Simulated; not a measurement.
# Ga_Al (+1) in a 80-atom cell of Al2O3 (R-3c), part 2 of 2

Aim: the structure, spin and electronic states of Ga_Al in Al2O3 (R-3c) with charge +1. The model is a cell of 80 host atoms with 1 Al taken out and 1 Ga put in.

Plane-wave PAW DFT, PBEsol; relaxation and single points of a defect supercell at fixed charge in a uniform background.

So far: Set-up; Relaxing the atoms, PBEsol.

### Step 3. Single point on the relaxed structure

Level of this step: plane-wave PAW DFT, PBEsol; single point of a charged defect supercell on the structure relaxed with PBEsol; PAW set soft_1.

The relaxed structure is kept and the sampling changed to a 2×2×2 shifted mesh. This run also reports how far each state near the gap is spread, and the spin density at the nuclei.

The sampling is now a 2×2×2 shifted mesh.

File qp1_M1.point/input.yaml:

```yaml
crystal:
  checkpoint: "../qp1_M1.relax.run"
  host: checkpoint
total_charge: 1
basis:
  ecutwfc: 420
  xc_grid: 2
hamiltonian:
  xc: pbesol
  pseudopotentials: { kind: paw, paw: { folder: soft_1 }, xc_functional: pbe }
kpoints:
  mp_grid: { grid: [2, 2, 2], shift: [0.5, 0.5, 0.5] }
magnetization:
  spin_polarized: true
  initial_magnetization: 1
  spin_locking: { lock_magnetization: hard }
scf:
  occupations: { method: fermi_dirac, width: 0.01 }
  max_iter: 60
output:
  forces: true
  eigenvalues: true
  charged_corrections:
    epsilon: [3.29, 3.29, 3.26]
    static_epsilon: [9.66, 9.66, 11.75]
    defect_position: [0.426023, 0.426023, 0.426023]
  eigenstates: { localisation: true }
  populations: true
  efg: {}
checkpoint:
  read: "../qp1_M1.relax.run"
  write: "../qp1_M1.point.run"
  compress: false
  write_wavefunctions: false
  write_every: 100000
```

Run with:

```
dft run input.yaml --threads 4 --pin off --max-ram 7536MiB --backend cpu --events-out ev --progress --plain --runs-dir out
```

Numbers of over 12 decimals in the logs are rounded to 6 here.

The log of the run:

```text
[...]
crystal.checkpoint: the structure is that of <dir>, a `relax` run, at its step 8: its result, under pbesol at a charge of 1 e; 80 atoms read, 0 with a starting moment; crystal.structure_sha256 for this input is
[...]
Crystal: 80 atoms, lattice volume = 684.717 Å³
Basis set: ecut = 420 eV, 13355 PW (Γ), exchange–correlation on 144×144×144 points (8 copies of the dense FFT grid, shifted against one another)
Bands: 277, of which v1, the nominal top of the filled ones, is band 197 counted from 1 (196 counted from 0)
Symmetry: 1 space group operations
[...]
k-points: 4 of 8 (time reversal used)
[...]
Stability of the state it starts from, as read at its close in the collinear treatment: not read negative (Ritz values of 1 − χ₀K, real part plus size of imaginary part, from 1.0 to 1.5, by its mixing steps under no symmetry); [...]
Starting moments: Σ|m| = 1 μB on 80 of 80 sites; this step starts from the density that it was given
[...]
iter 1 solved again at ethr=4.62e-6 eV; its pass at ethr=3.10e-3 eV (dr2=1.82e-2 eV) is discarded
[...]
SCF iter  11: F=-47054.310645 eV  HF=-47054.310645 eV  |F-HF|=9.63e-9  |Δ(HF+E_count)|=   3.19e-9  Δρ=6.83e-7 (↑5.07e-7 ↓6.83e-7)  dr2=1.11e-8  dr2_m=1.93e-10  M=1.000 μB ∫|m|=1.074 μB  ethr=6.56e-12  ⟨swp⟩=3.0  Hψ=5003  notcnv=0
SCF 1 converged in 11 iterations: F = -47054.310645 eV  dr2 = 1.11e-8
[...]
SCF converged after 11 iterations
[...]
Magnetization: 1.0000 μB (197.0000 up, 196.0000 down)
Absolute magnetization: 1.0738 μB (∫|ρ↑−ρ↓|, with the PAW one-centre terms)
[...]
Per-site moments (μB) at R_I (Å): [(-0.000236805, 0.768980), (0.00174118, 0.780732), (-0.00017563, 0.766415), [... 77 left out ...]
Free energy (F): -47054.310645 eV
[...]
Internal energy: -47054.304563 eV  (E = F + TS)
E sigma→0 (E₀):  -47054.307604 eV
Entropy (-TS):   -0.006081 eV (-0.076 meV/atom)
Fermi energy:    7.519327 (↑ 10.627644, ↓ 7.518489) eV
[...]
--- Forces (eV/Å), atoms counted from 1 ---
  atom   1  Al    -0.02657277    -0.00403663    -0.04749359
  atom   2  Ga     0.06963199     0.00708867    -0.00096165
  [... 15 atoms left out ...]
  atom  18  O     -0.01500282     0.03757930    -0.00818543
  [... 1 atom left out ...]
  atom  20  O     -0.01776563    -0.04973548    -0.00352914
  [... 4 atoms left out ...]
  atom  25  O     -0.00520529     0.04594041    -0.02363077
  atom  26  O     -0.00464701    -0.01354217    -0.00123286
  [... 20 atoms left out ...]
  atom  47  O     -0.04284394     0.02570447     0.02098217
  [... 1 atom left out ...]
  atom  49  O     -0.01482914    -0.03143276    -0.00620174
  [... 3 atoms left out ...]
  atom  53  Al     0.00151871     0.00649156     0.03681894
  [... 9 atoms left out ...]
  atom  63  Al    -0.01901697     0.01315535    -0.02565982
  [... 17 atoms left out ...]
  max |Σ_I F_I| component: 3.34e-6 eV/Å
--- PAW observables at the nuclei: V_zz in 10²¹ V/m², potentials from the cell's mean, atoms counted from 1 ---
  atom   1  Al V_zz =    +0.588350   η = 0.1961   by run symmetry: allowed
            electrostatic potential = -1231.590218 V   contact ρ = 10081.653604 e/Å³   contact ρ_s (e/Å³): all electrons -0.031034, valence -0.031232
  atom   2  Ga V_zz =    +2.855152   η = 0.0803   by run symmetry: allowed
[...]
atom  18  O  V_zz =    -3.440572   η = 0.3601   by run symmetry: allowed
[...]
atom  20  O  V_zz =    -4.557832   η = 0.7913   by run symmetry: allowed
[...]
atom  25  O  V_zz =    -3.417775   η = 0.3829   by run symmetry: allowed
[...]
atom  26  O  V_zz =    -4.537138   η = 0.7620   by run symmetry: allowed
[...]
atom  47  O  V_zz =    -3.468725   η = 0.3779   by run symmetry: allowed
[...]
atom  49  O  V_zz =    -4.538758   η = 0.7744   by run symmetry: allowed
[...]
atom  53  Al V_zz =    +0.528575   η = 0.3508   by run symmetry: allowed
[...]
atom  63  Al V_zz =    +0.492151   η = 0.5105   by run symmetry: allowed
[...]
F Makov-Payne    = n/a  (the rows are of the electrons' constant alone; dft place-levels tells what screens the charge)
[...]
--- Band table (eV; the first three rows and the last of 8) ---
[...]
[... further k-points left out ...]
--- Löwdin populations: 80 sites ---
  site symbol       q [e]    m [muB]
     0     Al      1.7378    -0.0029
     1     Ga     11.9502    -0.0034
  [... 15 atoms left out ...]
    17      O      6.7327     0.0391
  [... 1 atom left out ...]
    19      O      6.7202     0.0225
  [... 4 atoms left out ...]
    24      O      6.7330     0.0367
    25      O      6.7218     0.0198
  [... 20 atoms left out ...]
    46      O      6.7320     0.0397
  [... 1 atom left out ...]
    48      O      6.7190     0.0252
  [... 3 atoms left out ...]
    52     Al      1.7342    -0.0025
  [... 9 atoms left out ...]
    62     Al      1.7347    -0.0025
  [... 17 atoms left out ...]
  spilling = 0.007473 (of n_electrons = 393.000000)
```

Elapsed: 2.3 min, on 4 threads of Intel Xeon Platinum 8175M at 2.50GHz (Skylake/Cascade Lake), shared host; peak memory 4.1 GiB.

The column dr2 measures how far the density is from self-consistency, as an energy; F and HF (Harris–Foulkes) agree once it is small.

Under PBEsol at a 2×2×2 shifted mesh the largest force component on this structure is 0.08 eV/Å.

States next to the filling edge at the first k-point, on the run's own zero (eigenstates.tsv). The participation number counts the atoms that a state is spread over, of 80; bands count from 0.

```csv
spin,band,energy (eV),occupation,participation,largest share on,share
down,189,7.313,1.00,41.1,O79,0.05
down,190,7.322,1.00,44.0,O70,0.05
down,191,7.334,1.00,32.6,O58,0.06
down,192,7.339,1.00,42.5,O15,0.05
down,193,7.360,1.00,47.2,O48,0.04
down,194,7.449,1.00,27.3,O59,0.08
down,195,7.538,0.12,50.3,O18,0.03
down,196,7.565,0.01,49.8,O47,0.03
down,197,13.748,0.00,46.6,Ga2,0.09
down,198,14.946,0.00,15.0,Ga2,0.22
down,199,15.609,0.00,59.9,Ga2,0.07
up,191,7.297,1.00,33.8,O58,0.06
up,192,7.303,1.00,42.8,O15,0.05
up,193,7.320,1.00,47.4,O48,0.04
up,194,7.402,1.00,27.0,O59,0.08
up,195,7.498,1.00,51.3,O27,0.03
up,196,7.520,1.00,50.8,O39,0.03
up,197,13.733,0.00,46.0,Ga2,0.09
up,198,14.928,0.00,15.0,Ga2,0.22
up,199,15.596,0.00,60.2,Ga2,0.07
up,200,16.480,0.00,67.6,Ga2,0.03
up,201,16.565,0.00,68.5,O58,0.02
```

Löwdin populations of the atoms near the centre, and their excess over far atoms of the same element, which can also hold differences between inequivalent host sites (the log counts sites from 0):

```csv
atom,distance from the centre (Å),electrons,excess
Ga2,0.07,11.950,-
O49,1.92,6.719,-0.041
O26,1.93,6.722,-0.038
O20,1.93,6.720,-0.040
O47,2.01,6.732,-0.028
O25,2.01,6.733,-0.027
O18,2.02,6.733,-0.028
Al1,2.64,1.738,0.001
```

The atoms' spheres hold 0.90 of the 1 μB, none over 0.04 μB.

Contact couplings A = (2/3) μ0 ge μB gN μN ρs / (2S h), for each element's most abundant magnetic isotope:

```csv
atom,isotope,distance from the centre (Å),contact spin density (e/Å³),A (MHz)
Ga2,69Ga,0.07,-0.181,-28.8
Al1,27Al,2.64,-0.0310,-5.4
Al14,27Al,3.52,-0.0304,-5.2
Al44,27Al,3.51,-0.0300,-5.2
Al24,27Al,3.51,-0.0287,-5.0
Al63,27Al,2.81,-0.0274,-4.7
Al53,27Al,2.82,-0.0271,-4.7
Al33,27Al,2.82,-0.0269,-4.6
Al71,27Al,5.76,-0.0253,-4.4
Al51,27Al,5.46,-0.0252,-4.4
```

From the caveats of place-levels on the PBEsol run of this state at a 2×2×2 shifted mesh, each cut to its opening words:

- charge +1 (1 μB): it parts from the run at its places by a charge that spreads by about 3.3 Å along one vector (1.4 Å or more is wide), by its potential at epsilon [3.29, 3.29, [...]
- charge +1 (1 μB): a band-filling correction moves a carrier to the host's band edge, which changes its energy by -0.212 eV
- charge +1 (1 μB): its moments are held at its close (magnetization.spin_locking), by a field of 0.001 eV a Bohr magneton, and its energy and levels are of the state that this [...]

### Step 4. Results

```yaml
charge: +1
total_moment: 1.00 μB, locked in the input
energy_gained_in_the_first_finished_relaxation_of_this_state_as_set_up: 1.97 eV, from the randomly displaced start
largest_displacement_from_the_ideal_sites: 0.07 Å
neighbours_of_ga2: O 1.89, O 1.90, O 1.90, O 2.06, O 2.06, O 2.06 Å
move_of_ga2_off_its_site: 0.07 Å
states_at_the_filling_edge: filled in part
```

In words: At charge +1 the cell relaxes by 1.97 eV from its start (a figure that depends in part on that start) in its first finished relaxation; after the last one (PBEsol) atoms stand up to 0.07 Å from the ideal sites. place-levels (PBEsol) holds charge +1 at 1 μB, and puts (+1/0) at 0.00 eV (with band filling) above the valence top, with a gap of 6.04 eV. The energy fell by 1.968 eV from the randomly displaced start; against the sites as typed, O26 ends farthest off, by 0.07 Å, once the mean shift is taken out. Against a neutral run at the same places, place-levels reads the difference in charge as wide (3.27 Å where it is widest against the cell, wide from 1.36 Å); the carrier so read can be that of either run. Under PBEsol at a 2×2×2 shifted mesh, some levels at the filling edge are filled in part, under a smearing of 0.01 eV. Under PBEsol at a 2×2×2 shifted mesh, the place-levels run that reads this state adds a band-filling term of -0.21 eV, which it does where it finds carriers beyond a band edge of the host. Under PBEsol the spin or a carrier reads as spread out; as far as it is, those hyperfine couplings shrink as the cell grows and aren't those of a centre alone. Limits: PBEsol makes the gap too small and tends to spread out bound carriers.

[Logs are printed without paths, hosts, clocks, repeated set-up lines and the standing remarks that a program may print on its own settings, such as how far it seeks lower states.]

[Hosts, paths, dates, database ids (printed as entryN), source tags and the programs' standing remarks are cut or masked in the printed files.]

[A defect's name tells the site on which it was built; relaxed atoms can leave that site.]

[For some hosts the program warned that the k-mesh of the response run may be too coarse for force constants and the static dielectric constant; such warnings are not shown here.]
